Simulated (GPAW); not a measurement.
# Calculated records

**A GW chain in GPAW: KCl (Pm-3m)**

It takes space group Pm-3m (No. 221, cubic). Conventional cell: a = 3.839 Å, b = 3.839 Å, c = 3.839 Å, α = 90.00°, β = 90.00°, γ = 90.00°. Nearest to K lie 8 Cl at 3.32 Å. Cl has 8 K at 3.32 Å nearest. Farther neighbours and most contacts between anions are not listed.

```
K Cl
1.0
     3.83920    0.00000    0.00000
     0.00000    3.83920    0.00000
     0.00000    0.00000    3.83920
K Cl
1 1
Cartesian
  0.0000 0.0000 0.0000
  1.9196 1.9196 1.9196
```

| Item | Value |
| --- | --- |
| method | DFT, LDA, plane waves, PAW (and 1 further level or step) |
| program | GPAW 26.7.0 |
| settings of one run | cutoff 450 eV, GPAW PAW setups 1.2.1 data release, 4×4×4 k-mesh, nbands 138 |
| cost | 4 runs, 43 s in all on 4 MPI ranks of Arm Neoverse V1, shared host (the runs of this entry) |
| notes | The cell and positions are those that the Materials Project relaxed with its own functionals (PBE, PBE+U or r2SCAN), kept fixed. This is not the form that KCl usually takes at ambient conditions. Bands and cutoff are finite, so the gap is not at the basis limit. The miss can reach some tenths of an eV and take either sign; the mesh is an error of its own. The 4×4×4 mesh is coarse for this cell, which bears on the long-range parts of exchange and screening. |
| LDA gap | 4.37 eV, indirect |
| G0W0 gap on the mesh | 7.17 eV |
| GW settings | 4×4×4 mesh, 128 bands, screening to 100 eV, Godby-Needs plasmon pole |
| known limits | not at the basis limit; coarse k mesh |

G0W0 moves the gap on the mesh from 4.37 eV to 7.17 eV (+2.80 eV), with Z of 0.81 and 0.87 at the edges. Only 2 of the mesh's irreducible points were corrected, so a valley elsewhere could overtake.

[Paths, hosts, dates, memory and timing lines, banners, echoed tables and standing remarks are left out of the program output.]

[Logs are printed without paths, hosts, clocks, repeated set-up lines and the standing remarks that a program may print on its own settings, such as how far it seeks lower states.]

[Runs of the session that timed out or met a known fault of the program may be left out.]

[Hosts, paths, dates, database ids (printed as entryN), source tags and the programs' standing remarks are cut or masked in the printed files.]
